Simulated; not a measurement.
# YbP (Fm-3m): from the cell to its phonons, part 2 of 2

How does YbP (Fm-3m) vibrate, and is this structure a minimum?

DFT PBEsol+U, scalar-relativistic, plane waves, PAW.

So far. Step 3 (Relaxing to small forces for the phonons): The forces vanish by symmetry and the pressure is 0.000 GPa, within the tolerances set. The cell now holds 22.02 Å³/atom. The relaxed cell has a = 5.606 Å (conventional setting).

## (4) Linear response at the zone centre

The zone centre comes first: it holds the modes that light can see, as far as symmetry allows. No field response is asked, since the mesh shows no gap.

input.yaml reads:

```yaml
crystal:
  lattice:
    - [0.0, 2.803001871, 2.803001871]
    - [2.803001871, 0.0, 2.803001871]
    - [2.803001871, 2.803001871, 0.0]
  atoms:
    - { symbol: Yb, position: [0.5, 0.5, 0.5] }
    - { symbol: P, position: [0.0, 0.0, 0.0] }
kpoints:
  mp_grid: { grid: [16, 16, 16] }
hamiltonian:
  xc: pbesol
  hubbard: { sites: [{ species: Yb, l: f, u_eff: 6.0 }] }
scf:
  occupations: { method: methfessel_paxton, width: 0.2 }
  convergence: { dr2_threshold: 1.0e-10 }
output:
  eigenvalues: true
phonons:
  method: dfpt
```

Run with:

```
dft run input.yaml --threads 8 --pin off --max-ram 14336MiB --backend cpu --events-out ev --progress --plain --runs-dir out
```

Numbers of over 12 decimals in the logs are rounded to 6 here.

The log of the run:

```text
[...]
Crystal: 2 atoms, lattice volume = 44.045 Å³
Basis set: ecut = 420 eV, 869 PW (Γ), exchange–correlation on 54×54×54 points (8 copies of the dense FFT grid, shifted against one another)
Bands: 19, of which v1, the nominal top of the filled ones, is band 15 counted from 1 (14 counted from 0)
Symmetry: 48 space group operations
k-points: 349 of 4096 (irreducible under 8 space group operations, time reversal used)
[...]
SCF iter  12: F=-14418.019401 eV  HF=-14418.019401 eV  |F-HF|=5.46e-12  |Δ(HF+E_count)|=  1.27e-11  S|Δr|=    0.00e0  Δρ=2.18e-7  dr2=1.29e-11  ethr=1.00e-12  ⟨swp⟩=8.7  Hψ=46215  notcnv=0
SCF 1 converged in 12 iterations: F = -14418.019401 eV  dr2 = 1.29e-11
[...]
DFPT response loops at Γ: preconditioner auto → Kerker (q_TF=auto, 2.545 Å⁻¹) (partly filled bands, converged f_vac=0.000); β = 1.00, the filter's whole step (`scf.mixing.beta` (0.50) is not read by the response loops under this deck's `scf.mixing.preconditioner`; to damp them name `kerker` or `kerker_dos`, under which they read `scf.mixing.beta`, and type it under 1.00, their step now; both keys bind the ground state too); Broyden in place of MSR1
SCF converged after 12 iterations
[...]
Free energy (F): -14418.019401 eV
[...]
Internal energy: -14418.021256 eV  (E = F + TS)
E sigma→0 (E₀):  -14418.019864 eV
Entropy (-TS):   0.001855 eV (0.928 meV/atom)
Fermi energy:    10.445652 eV
[...]
--- Band table (eV; the first three rows and the last of 349) ---
  k-point 0: bands = [... 11 lower, 9.3968, 12.0545, 12.0545, 12.0545, 13.8519, 13.8519, 13.8519, 14.8475]
  k-point 1: bands = [... 11 lower, 9.3970, 11.6989, 11.8640, 11.8640, 13.9605, 13.9605, 13.9749, 15.0803]
  k-point 2: bands = [... 11 lower, 9.3974, 10.9888, 11.4472, 11.4472, 14.1245, 14.2207, 14.2207, 15.6854]
  k-point 348: bands = [... 11 lower, 9.4514, 9.4514, 9.4589, 9.7377, 15.2609, 15.2609, 15.8607, 18.3256]
Occupation matrices written to <dir>
--- Phonons (Γ-DFPT): 2 representative perturbations + reference, on 349 of 4096 k-points (Σ response iterations 24) ---
  k mesh reduced under 8 symmetry operations, with k and −k counted as one. Each operation leaves every solved perturbation unchanged. A smaller set is not considered because the run has a Hubbard term
  ASR residual: 1.178e-4 → 0.000e0 eV/Å²; symmetrization residual: 5.317e-7 eV/Å²
  ASR residual per site (eV/Å²): 1.18e-4 1.02e-4
  Γ frequencies (cm⁻¹): 0.00 0.00 0.00 246.66 246.66 246.66
  non-analytic LO–TO correction: not included (Born effective charges unavailable; polar crystals: no LO–TO splitting at Γ)
```

Elapsed: 18 s, on 8 threads of Intel Xeon 6975P-C (Granite Rapids), shared host; peak memory 1.3 GiB.

In the SCF lines HF is the Harris–Foulkes energy and dr2 the Hartree energy of the density residual, in eV; the loop may stop once dr2 is under the threshold and the program's other checks hold. Hψ counts applications of the Hamiltonian.

This step gave:

- sum-rule residual before enforcement: 1.18e-4 eV/Å²
- point group: m-3m
- highest optical mode at the zone centre (no LO-TO term): 246.7 cm⁻¹
- lowest optical zone-centre mode: 246.7 cm⁻¹

Patterns of degenerate modes are one choice out of their space. The modes at Γ (shares of kinetic energy by element, %):

```csv
mode,frequency (cm⁻¹),symmetry,Yb %,P %
1,0.0,acoustic,85,15
2,0.0,acoustic,85,15
3,0.0,acoustic,85,15
4,246.7,T1u,15,85
5,246.7,T1u,15,85
6,246.7,T1u,15,85
```

Displacements in mode 5 (246.7 cm⁻¹), the largest set to 1:
```
Yb1  0.00  0.03 -0.18
P2   0.00 -0.18  1.00
```

Before it was imposed, the acoustic sum rule was missed by 1.2e-4 eV/Å². Small misses are needed for a sound result but don't prove that mesh and cutoff are converged. The lowest optical mode is real, 247 cm⁻¹.

## (5) Response at finite wavevector

Stability and thermal properties need the whole zone. Linear response on a 4×4×4 q mesh gives force constants as far as a supercell of that size would.

input.yaml, as its differences from that of step 4:

```diff
@@ -20 +20,8 @@
   method: dfpt
+  qmesh: [4, 4, 4]
+  temperatures: { t_max: 1000, t_step: 50 }
+  qpath:
+    path:
+      - [[0.0, 0.0, 0.0], [0.5, 0.0, 0.5], [0.625, 0.25, 0.625]]
+      - [[0.375, 0.375, 0.75], [0.0, 0.0, 0.0], [0.5, 0.5, 0.5], [0.5, 0.25, 0.75], [0.5, 0.0, 0.5]]
+    npoints: 10
```

The log of the run:

```text
[...]
Crystal: 2 atoms, lattice volume = 44.045 Å³
Basis set: ecut = 420 eV, 869 PW (Γ), exchange–correlation on 54×54×54 points (8 copies of the dense FFT grid, shifted against one another)
Bands: 19, of which v1, the nominal top of the filled ones, is band 15 counted from 1 (14 counted from 0)
Symmetry: 48 space group operations
k-points: 349 of 4096 (irreducible under 8 space group operations, time reversal used)
[...]
SCF iter  12: F=-14418.019401 eV  HF=-14418.019401 eV  |F-HF|=5.46e-12  |Δ(HF+E_count)|=  1.27e-11  S|Δr|=    0.00e0  Δρ=2.18e-7  dr2=1.29e-11  ethr=1.00e-12  ⟨swp⟩=8.7  Hψ=46215  notcnv=0
SCF 1 converged in 12 iterations: F = -14418.019401 eV  dr2 = 1.29e-11
[...]
phonons: the bands overlap, so this run is a metal and interpolates without the dipole-dipole term. If the crystal is really an insulator or semiconductor, its LO-TO splitting is missing
[...]
NSCF: frozen V_eff on 145 k-points
WARN: eigensolver did not converge in 31 slots of this pass, the one above among them; of largest residual over every band (k=67): 1 band(s) unlocked (lowest unlocked band 18, counted from 0; max residual 2.33e-1 eV among the unlocked bands, 2.33e-1 eV over every band); of lowest unlocked band (k=5): band 18
[...]
DFPT response loops at q = (0, 0, 0.25) (fractional): preconditioner auto → Kerker (q_TF=auto, 2.545 Å⁻¹) (partly filled bands, converged f_vac=0.000); β = 1.00, the filter's whole step (`scf.mixing.beta` (0.50) is not read by the response loops under this deck's `scf.mixing.preconditioner`; to damp them name `kerker` or `kerker_dos`, under which they read `scf.mixing.beta`, and type it under 1.00, their step now; both keys bind the ground state too); Anderson in place of MSR1; while a model of the screening serves, it and β = 1 on shorter waves in the place of filter and β
[...]
SCF converged after 12 iterations
[...]
Free energy (F): -14418.019401 eV
[...]
Internal energy: -14418.021256 eV  (E = F + TS)
E sigma→0 (E₀):  -14418.019864 eV
Entropy (-TS):   0.001855 eV (0.928 meV/atom)
Fermi energy:    10.445652 eV
[...]
--- Band table (eV; the first three rows and the last of 349) ---
  k-point 0: bands = [... 11 lower, 9.3968, 12.0545, 12.0545, 12.0545, 13.8519, 13.8519, 13.8519, 14.8475]
  k-point 1: bands = [... 11 lower, 9.3970, 11.6989, 11.8640, 11.8640, 13.9605, 13.9605, 13.9749, 15.0803]
  k-point 2: bands = [... 11 lower, 9.3974, 10.9888, 11.4472, 11.4472, 14.1245, 14.2207, 14.2207, 15.6854]
  k-point 348: bands = [... 11 lower, 9.4514, 9.4514, 9.4589, 9.7377, 15.2609, 15.2609, 15.8607, 18.3256]
Occupation matrices written to <dir>
[...]
ASR residual: 1.178e-4 → 0.000e0 eV/Å²; symmetrization residual: 5.317e-7 eV/Å²
  ASR residual per site (eV/Å²): 1.18e-4 1.02e-4
  Γ frequencies (cm⁻¹): 0.00 0.00 0.00 246.66 246.66 246.66
--- Phonons (arbitrary-q DFPT): 8 irreducible q on the 4×4×4 mesh ---
  q = [0.0000, 0.0000, 0.0000] (star 1, of the zone-centre solve; hermiticity 1.81e-7, symmetrization 4.13e-13): -0.00 0.00 0.00 246.66 246.66 246.66
  q = [0.0000, 0.0000, 0.2500] (star 8, 2 solved perturbations in 2176 linear systems a pass and spin channel, the states on 816 of 4096 k-point pairs; hermiticity 4.87e-10, symmetrization 1.46e-12): 65.17 65.17 80.14 221.53 221.53 222.46
[...]
sum rule: each row above includes the acoustic sum rule's correction from the zone centre's row sums; it moved no ω² by more than (0.95 cm⁻¹)²
  mesh force constants: q→R imaginary residual 5.29e-18; ASR residual 1.178e-4 → 0.000e0 eV/Å²; symmetrization residual 3.997e-15 eV/Å²
  interpolated dispersion: 62 rows × 6 modes
  density of states and harmonic sums: on the 20×20×20 q-mesh, interpolated from the force constants of a 4×4×4 supercell (no non-analytic term)
  largest difference from the sums on the solved wave vectors: F 1.57e-2 eV, S 1.97e-5 and C_V 4.01e-6 eV/K
  zero-point energy: 0.055798 eV/cell   skipped modes (ω ≤ 0): 3   left out of the sums: 6.25e-5 of the cell's modes: C_V's classical limit lies that fraction below 3 k_B per atom; for a crystal, a wire or a layer, F and S can be off by more, and a phonons.interpolated_qmesh denser along its periods is the remedy for the sampling
```

Elapsed: 5.6 min, on 8 threads; peak memory 11 GiB; 31 min of CPU time.

Numbers from this step:

```
lowest frequency on the path                               : 0 cm⁻¹
highest frequency on the path or at a solved wavevector    : 246.7 cm⁻¹
mean frequency                                             : 150 cm⁻¹
Debye temperature (second moment)                          : 308 K
logarithmic mean frequency                                 : 130.9 cm⁻¹
lowest mode on the q mesh (acoustic modes at Γ apart)      : 40.91 cm⁻¹
zero-point energy per atom                                 : 27.9 meV
heat capacity at 300 K                                     : 23.69 J/(mol atoms K)
vibrational entropy at 300 K                               : 37.19 J/(mol atoms K)
edges of the widest gap between branches, on path and mesh : 116.3, 167.6 cm⁻¹
```

Frequencies (cm⁻¹) solved at each irreducible wavevector; negative means imaginary. Frequencies by wavevector, by row:

```csv
q in reciprocal lattice units,star,mode 1,mode 2,mode 3,mode 4,mode 5,mode 6
0 0 0,1,0,0,0,246.7,246.7,246.7
0 0 0.25,8,65.2,65.2,80.1,221.5,221.5,222.5
0 0 -0.5,4,100.2,100.2,116.3,189,200.3,200.3
0 0.25 0.25,6,40.9,40.9,107.8,197.1,241.6,241.6
0 0.25 -0.5,24,78.7,84.5,99.5,209.7,222.1,226.8
0 0.25 -0.25,12,61.3,100.3,111.6,189.1,193.4,234.8
0 -0.5 -0.5,3,61.5,61.5,95.4,239.6,239.6,245.2
0.25 -0.5 -0.25,6,75.7,75.7,102,167.6,235.4,235.4
```

Interpolated from a 4×4×4 q mesh. Phonon branches along the path, in cm⁻¹:

```csv
point,branch 1,branch 2,branch 3,branch 4,branch 5,branch 6
Γ,0,0,0,247,247,247
halfway,41,41,108,197,242,242
X,62,62,95,240,240,245
halfway,66,69,93,229,234,244
U,78,86,87,207,218,241
jump to K,78,86,87,207,218,241
halfway,43,88,101,198,207,238
Γ,0,0,0,247,247,247
halfway,65,65,80,222,222,222
L,100,100,116,189,200,200
halfway,86,90,108,186,218,222
W,76,76,102,168,235,235
halfway,65,78,90,210,237,243
X,62,62,95,240,240,245
```

The phonon branches as a text plot (rows in cm⁻¹):

```
    242 |*******************    ***********                ******
    231 |  *      **   **   ****  ***     **           ******* *
    221 |        *      ***      ***        *         **      *
    211 |   *   *        ***    **           **     **
    200 |    ***           **  **             ******         *
    190 |                   ****                *******     *
    180 |                                              **
    170 |                                                ***
    159 |
    149 |
    139 |
    128 |
    118 |                                       ****
    108 |      ***          ****              **    *****
     98 |    **   ******   ******            * *******   ***   **
     87 |               ****    **            *      ***    ***
     77 |   *           *****    *          **          ****  *
     67 |             ***    **   **       **               *****
     57 |  *     *****         *  **       *                    *
     46 |       *               *   *     *
     36 |      *                 *  *    **
     26 | *  **                      *   *
     15 |  **                     ****  *
      5 |**                          ***
         Γ           X  U|K            Γ         L        W     X
```

The phonon density of states has structure finer than the step of the table below, so its rows give means over 10 cm⁻¹, whole bins alone (the curve runs from 1 to 247 cm⁻¹). Peaks (cm⁻¹: height): 99.0: 0.0639, 109.0: 0.0798, 199.0: 0.0666, 235.0: 0.110.

Tetrahedra on a 20×20×20 mesh, mean over bins of 2 cm-1. Interpolated from a 4×4×4 q mesh. Table of phonon density of states by wavenumber; means over each step:

wavenumber (cm⁻¹), phonon density of states (1/cm⁻¹/cell) and a bar:
```
       10      0.001 
       20      0.003 #
       30      0.005 ##
       40      0.008 ####
       50      0.012 ######
       60      0.027 ############
       70      0.043 ####################
       80      0.049 #######################
       90      0.055 #########################
      100      0.053 ########################
      110      0.044 ####################
      120      0.001 
      130      0.000 
      140      0.000 
      150      0.000 
      160      0.000 
      170      0.002 #
      180      0.008 ####
      190      0.027 #############
      200      0.052 ########################
      210      0.041 ###################
      220      0.043 ####################
      230      0.065 ##############################
      240      0.061 ############################
```

The partial phonon density of states has structure finer than the step of the table below, so its rows give means over 10 cm⁻¹, whole bins alone (the curve runs from -10 to 264 cm⁻¹). Peaks (cm⁻¹: height): P 198.6: 0.0557, 214.1: 0.0435, 236.5: 0.0774; Yb 96.9: 0.0563, 108.9: 0.0587, 236.5: 0.0123.

Phonopy on the run's constants, 17x17x17 mesh, Gaussian sigma 2.0 cm-1. Interpolated from a 4×4×4 q mesh. The partial phonon density of states by wavenumber; means over each step; values in 1/cm⁻¹/cell:

```csv
wavenumber (cm⁻¹),P,Yb
0,2.7e-5,1.6e-4
10,1.6e-4,8.7e-4
20,5.0e-4,0.00266
30,7.5e-4,0.00404
40,0.00124,0.00673
50,0.00185,0.0106
60,0.00381,0.0232
70,0.00559,0.0365
80,0.00548,0.0428
90,0.00455,0.0510
100,0.00261,0.0505
110,0.00110,0.0416
120,2.3e-5,0.00167
130,0,0
140,0,0
150,0,0
160,1.3e-5,0
170,0.00203,2.2e-5
180,0.00824,1.9e-4
190,0.0272,8.3e-4
200,0.0488,0.00209
210,0.0378,0.00317
220,0.0383,0.00452
230,0.0557,0.00822
240,0.0519,0.00828
250,0.00243,3.9e-4
```

Second derivatives of the energy by pair, one row for each kind of neighbour of each atom listed. Each entry sums the pair over the periodic images of the supercell that the q mesh stands for, and in a polar crystal it holds the long-range dipole part too. Force constants by pair, by row:

```csv
atom,neighbour,distance (Å),third of the trace (eV/Å²),along the pair's line (eV/Å²)
Yb1,itself,0,7.282,–
Yb1,P,2.803,-0.9229,-2.474
Yb1,Yb,3.964,-0.1031,-0.3923
Yb1,P,4.855,-0.0081,0.0155
Yb1,Yb,5.606,0.0122,0.0579
Yb1,P,6.268,-0.0186,-0.0512
Yb1,Yb,6.866,-0.0087,-0.0255
P2,itself,0,4.944,–
P2,Yb,2.803,-0.9229,-2.474
P2,P,3.964,0.0117,-0.0288
P2,Yb,4.855,-0.0081,0.0155
P2,P,5.606,0.1185,0.3682
P2,Yb,6.268,-0.0186,-0.0512
P2,P,6.866,-0.0154,-0.0493
```

Harmonic thermodynamic functions per atom, from the density of states. Interpolated from a 4×4×4 q mesh. Thermodynamic functions, by row:

```csv
T (K),F_vib (meV/atom),S (J/mol-atom/K),C_V (J/mol-atom/K)
0,27.9,0,0
50,27.05,5.07,8.91
100,22.08,14,16.9
200,-0.11,27.84,22.29
300,-34.08,37.19,23.69
400,-76.37,44.09,24.23
500,-125,49.53,24.48
600,-178.7,54.01,24.62
700,-236.7,57.81,24.7
800,-298.4,61.11,24.76
900,-363.2,64.03,24.8
1000,-431,66.64,24.82
```

Harmonic mean-square displacement, third of the trace. Interpolated from a 4×4×4 q mesh. Mean square displacements, by row:

```csv
T (K),Yb1 U_eq (Å²),P2 U_eq (Å²)
0,0.00123,0.00309
100,0.00332,0.00515
300,0.00935,0.01243
600,0.01859,0.02422
```

Symmetry leaves 8 wavevectors to solve. The lowest mode among them, the acoustic zeros apart, lies at q = (0, 0.25, 0.25) and is real, 40.9 cm⁻¹.

## (6) What came out

```yaml
space_group_after_relaxation_within_0p01_a: Fm-3m
volume_per_atom: 22.0 Å³
electronic_character: no gap on this mesh
highest_optical_mode_at_the_zone_centre_no_lo_to_term: 247 cm⁻¹
lowest_optical_zone_centre_mode: 247 cm⁻¹
lowest_mode_on_the_q_mesh_acoustic_modes_at_gamma_apart: 40.9 cm⁻¹
highest_frequency_on_the_path_or_at_a_solved_wavevector: 247 cm⁻¹
zero_point_energy_per_atom: 27.9 meV
heat_capacity_at_300_k: 23.7 J/(mol atoms K)
vibrational_entropy_at_300_k: 37.2 J/(mol atoms K)
debye_temperature_second_moment: 308 K
imaginary_modes_on_the_4x4x4_q_mesh: none
```

What this shows: The structure is a minimum as far as tested: no mode is imaginary at the 8 irreducible wavevectors of the 4×4×4 mesh, and the softest away from the acoustic zeros lies at 41 cm⁻¹. The optical modes at Γ form one degenerate level at 247 cm⁻¹. The highest mode in this list at Γ, 246.7 cm⁻¹, is mostly motion of P (85 % of the kinetic energy). On the path and the mesh, the widest gap between branches runs from 116 to 168 cm⁻¹. With no gap, or one that is small against the smearing, the frequencies hang on the k mesh and the smearing, most of all near Kohn anomalies. The phonon runs are without spin polarisation, although the cell has an odd electron count. Spin-orbit coupling is left out, which can matter for the heavy elements here. A phonon run warned that its eigensolver left some bands unconverged in a pass. These are harmonic frequencies at zero temperature: anharmonic shifts, linewidths and thermal expansion are left out.

[Logs are printed without paths, hosts, clocks, repeated set-up lines and the standing remarks that a program may print on its own settings, such as how far it seeks lower states.]

[Hosts, paths, dates, database ids (printed as entryN), source tags and the programs' standing remarks are cut or masked in the printed files.]
